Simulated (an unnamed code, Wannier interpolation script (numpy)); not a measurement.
# Strain and the Hall conductivities of MnPd, part 2 of 2

How sensitive is the Hall response of MnPd to the lattice?

unnamed code; PBE, plane waves, spinors with spin–orbit coupling; Wannier interpolation.

So far. Step 5 (The state with spin–orbit coupling, the unnamed code): The run ends ferromagnetic, in the typed pattern. Step 6 (The Wannier set): The run wrote the overlaps, projections and energies for the next step.

## 7. Sums over the zone

Level of this step: Wannier interpolation of PBE plane-wave DFT on spinors with spin-orbit coupling, norm-conserving fully relativistic potentials; rigid bands, intrinsic parts; majority spin along the axis (Wannier interpolation script (numpy)).

The script again builds its own model from the overlaps and sums it.

berry.in reads:

```
seed = w
model = projections
fermi_energy = 17.36784
temperature = 100
threads = 2
electrons = 17
moments = 0.000 0.000 3.684  -0.000 0.000 0.344
meshes = 15 15 12  35 35 28  55 55 44
reduce_mesh = true
outer_window = 9.36 57.75
frozen_window = 9.36 20.37
subspace_iterations = 15
spread_steps = 150
start = atomic
l_leaves_out = 2 5  # p shells of the metals
broadening = 0.2
plane = -0.5 -0.0 -0.5  1 0 0  0 0 1
plane_points = 61
node_window = 0.2
node_mesh = 14
tight_binding_limit = true
bands_file = bands.tsv
path = 0 0 0  0 0.5 0  0.5 0.5 0  0 0 0  0 0 0.5  0 0.5 0.5
check_window = 1.5
```

The run is started by

```
$ python berry.py berry.in
```

Numbers of over 12 decimals in the logs are rounded to 6 here.

Output:

```text
Wannier interpolation of Berry-phase quantities

 bands 86, functions 36, k-points 100 (5 5 4), neighbours 6
 states in the outer window: 61 to 69; frozen: 20 to 24
 subspace: Omega_I = 25.5726 A^2 after 15 iterations; least singular value of the projections 4.80e-02; spread descent 45 steps; share on the trial orbitals 0.9899
 total spread 41.6138 A^2
   n      centre (A)                     spread (A^2)
   1    0.0000    0.0000    0.0000     1.4764
   2    0.0000    0.0000    0.0000     1.5254
   3    0.0000    0.0000    0.0000     1.7967
   4    0.0000    0.0000    0.0000     1.9098
   5    0.0000    0.0000    0.0000     1.7035
   6    0.0000    0.0000    0.0000     1.9139
[...]
sums are averaged over 16 operations of the point group (8 with time reversal)
 Fermi level of the model for 17 electrons at 100 K: 17.4337 eV (+66 meV from the typed one)

 bands on the path within 1.5 eV of the Fermi level: miss against the run's own, r.m.s. 15.4 meV, largest 107 meV (903 levels)
 model ready after 11 s

 anomalous Hall conductivity at the Fermi level (S/cm)
   mesh            T = 0: yz          zx          xy    |  T: yz          zx          xy       seconds   points summed
   15   15   12          0.0         0.0      -174.9  |         0.0         0.0      -294.2       3.6      2700
   35   35   28          0.0         0.0      -247.5  |         0.0         0.0      -243.6       5.0      4000
   55   55   44          0.0         0.0      -232.2  |         0.0         0.0      -229.1      15.6     12600
 mesh 15 15 12: spin Hall z:xy x:yz y:zx      39.1     -86.7    -275.9; orbital     933.0     854.4     962.1; Nernst   0.000   0.000  -2.320
 mesh 35 35 28: spin Hall z:xy x:yz y:zx      77.1     178.3    -252.1; orbital     956.3     708.8     671.1; Nernst   0.000   0.000  -0.003
 mesh 55 55 44: spin Hall z:xy x:yz y:zx      60.0     110.1    -229.4; orbital     888.3     802.1     933.0; Nernst   0.000   0.000  -0.183
 without the off-diagonal position elements, mesh 35 35 28, at T:         0.0         0.0      -240.1
 largest part removed by the averaging on the shifted mesh 15 15 12 (noise of model and mesh): ahc 658, shc 219, ohc 105

 at the Fermi level, T = 100 K: states below 17.005, density of states 0.865 /eV a cell
 anomalous Nernst conductivity yz zx xy (A/(m K)):     0.000     0.000    -0.183
 plasma energies xx yy zz (eV):    5.643    5.643    6.205
 spin moment of the model (muB):    0.000    0.000    4.331
 orbital moment about the atoms (muB):   0.0000   0.0000   0.0433
 spin Hall conductivity ((hbar/e) S/cm); rows current, columns field
   x         0.0        0.0        0.0
             0.0        0.0      110.1
             0.0      229.4        0.0
   y         0.0        0.0     -110.1
             0.0        0.0        0.0
          -229.4        0.0        0.0
   z         0.0       60.0        0.0
           -60.0        0.0        0.0
             0.0        0.0        0.0
 orbital (atom-centred) Hall conductivity ((hbar/e) S/cm); rows current, columns field
   x         0.0        0.0        0.0
             0.0        0.0      802.1
             0.0     -933.0        0.0
   y         0.0        0.0     -802.1
             0.0        0.0        0.0
           933.0        0.0        0.0
   z         0.0      888.3        0.0
          -888.3        0.0        0.0
             0.0        0.0        0.0
[...]
curvature map on 61 x 61 points: largest |Omega| x y z (A^2)       18.6        0.0     1900.2

 touching points of neighbouring bands within 0.2 eV: 7 found (5 s; the search isn't exhaustive)
    k (fractional)              lower band  E-EF (eV)  Chern number
   0.5000  -0.5000   0.2986       16       0.114       +1
   0.0000  -0.5000  -0.4100       17      -0.019 line or unresolved
  -0.5000   0.0000  -0.4100       17      -0.019 line or unresolved
  -0.4202  -0.3345   0.0000       16      -0.186 line or unresolved
  -0.3345  -0.4202   0.0000       16      -0.186 line or unresolved
   0.0000   0.5000   0.4055       17      -0.014       -1
   0.5000   0.0000   0.4055       17      -0.014       -1

 done after 49 s
```

Wall time 50 s (2 threads of Arm Neoverse V2, shared host); peak memory 0.43 GiB; 79 s of CPU time.

Counting electrons on the dense mesh moves the Fermi energy by +66 meV from the typed one; the mesh and smearing of the self-consistent run and the miss of the model all enter. All sums of the script use the moved value.

The model follows the run's bands within 1.5 eV of the Fermi energy to 15 meV r.m.s. and 107 meV at worst, inside the 50 and 400 meV that were set as limits.

On the meshes from coarse to fine the Hall conductivity along the spin axis at 100 K reads -294, -244 and -229 S/cm. The last step changes it by about 6 %.

On the meshes from coarse to fine the spin Hall component z:xy at 100 K reads 39, 77 and 60 (hbar/e) S/cm. The last step changes it by about 28 %, so the sum is not converged.

## 8. The other members

The remaining members follow the same steps, on meshes that follow the cell. Their meshes and the values on the three meshes of the zone sum are listed; a run whose values don't stand shows the reason.

```csv
run,SCF mesh,Wannier mesh,finest sum,net moment (μB),"Hall value where the run is magnetic, else spin Hall, on the three meshes"
volume strain -0.030,7×7×6,5×5×4,55×55×44,4.39,"-270, -295, -344"
volume strain -0.060,7×7×6,5×5×4,55×55×44,4.38,"-180, -303, -435"
axial strain -0.020,7×7×6,5×5×4,55×55×44,4.41,"-330, -354, -381"
```

## 9. The runs together

```csv
run,Hall conductivity along the spin axis (S/cm),spin Hall conductivity ((hbar/e) S/cm),"miss along the path near the Fermi energy, r.m.s. (eV)",core-minutes
unstrained,-350,22,0.0171,7.3
axial strain +0.040,-229,60,0.0154,6.7
volume strain -0.030,-344,30,0.0161,6.6
volume strain -0.060,-435,6,0.0145,6.7
axial strain -0.020,-381,16,0.0167,7.1
```

The runs together. Table of anomalous Hall conductivity by shift of the Fermi energy, zero at the neutral filling:

```csv
shift of the Fermi energy (eV),unstrained (S/cm),axial strain +0.040 (S/cm),volume strain -0.030 (S/cm),volume strain -0.060 (S/cm),axial strain -0.020 (S/cm)
-1.50,-1094,-288,-818,-999,-2334
-1.40,-1940,-627,-1799,-1928,-3002
-1.25,-2948,-2417,-3087,-3729,-1989
-1.15,-1862,-3971,-2388,-2569,-1236
-1.00,-1408,-2022,-1435,-1176,-1173
-0.90,-1333,-1635,-1368,-1433,-907
-0.80,-278,-945,-772,-926,-204
-0.65,-242,-71.9,-338,-482,-114
-0.55,-256,-13.7,-366,-328,-177
-0.40,-343,-356,-338,-283,-330
-0.30,-332,-367,-332,-354,-348
-0.20,-333,-255,-357,-369,-367
-0.05,-323,-226,-359,-358,-402
0.00,-350,-229,-344,-435,-381
0.05,-366,-217,-362,-262,-340
0.20,-368,-285,-305,-321,-353
0.30,-322,-266,-410,-342,-325
0.40,-343,-292,-380,-400,-236
0.55,-440,-301,-413,-381,-704
0.65,-403,-261,-572,-474,-355
0.80,274,-259,250,225,452
0.90,401,18.1,352,452,-155
1.00,-207,424,-340,-219,-258
1.15,-536,-37.7,-373,-360,-466
1.25,-242,-15.1,-194,-149,-279
1.40,-166,-210,132,-138,-276
1.50,-383,-127,-224,-266,-541
```

## 10. What came out

| Property | Result |
| --- | --- |
| Hall conductivity along the spin axis, unstrained | -350 S/cm, in doubt |
| Hall conductivity along the spin axis, axial strain +0.040 | -229 S/cm, in doubt |
| Hall conductivity along the spin axis, volume strain -0.030 | -344 S/cm, in doubt |
| Hall conductivity along the spin axis, volume strain -0.060 | -435 S/cm, in doubt |
| Hall conductivity along the spin axis, axial strain -0.020 | -381 S/cm |

In words: The Hall conductivity along the spin axis spans -435 to -229, but some of these values are in doubt, so no trend is shown. Atoms moved with the cell and were not relaxed. In doubt for unstrained: the Hall value (on the coarsest mesh the averaging over the point group removed a part that isn't small against it) and the spin Hall value (on the coarsest mesh the averaging over the point group removed a part that isn't small against it). In doubt for axial strain +0.040: the Hall value (on the coarsest mesh the averaging over the point group removed a part that isn't small against it) and the spin Hall value (not converged in the mesh; on the coarsest mesh the averaging over the point group removed a part that isn't small against it). In doubt for volume strain -0.030: the Hall value (not converged in the mesh; on the coarsest mesh the averaging over the point group removed a part that isn't small against it) and the spin Hall value (not converged in the mesh; on the coarsest mesh the averaging over the point group removed a part that isn't small against it). In doubt for volume strain -0.060: the Hall value (not converged in the mesh) and the spin Hall value (on the coarsest mesh the averaging over the point group removed a part that isn't small against it). In doubt for axial strain -0.020: the spin Hall value (on the coarsest mesh the averaging over the point group removed a part that isn't small against it). The net moments of the self-consistent runs, an atom, are 2.19 μB (unstrained), 2.18 μB (axial strain +0.040), 2.19 μB (volume strain -0.030), 2.19 μB (volume strain -0.060) and 2.20 μB (axial strain -0.020). The last mesh step of the sums reaches 132 S/cm, and differences under that aren't resolved. The key l_leaves_out is set in some of the runs alone, so the orbital Hall values in their logs rest on different operators. Axial strain changes the main axis by the stated share at fixed volume. Only the intrinsic part is computed; wherever there are carriers, scattering adds side-jump and skew parts of either sign. The typed magnetic state was kept; it was not shown to be the lowest, and a real sample may order otherwise.

[Logs and program files are shortened in this print: banners, set-up blocks, solver, clock and traceback lines can be left out without a mark of their own.]

[Logs are printed without paths, hosts, clocks, repeated set-up lines and the standing remarks that a program may print on its own settings, such as how far it seeks lower states.]

[Hosts, paths, dates, database ids (printed as entryN), source tags and the programs' standing remarks are cut or masked in the printed files.]

[Where a cell is said to come from a database of computed structures, the database is the Materials Project.]

[Lattice constants of own cells that a recipe calls measured were typed without a cited source.]
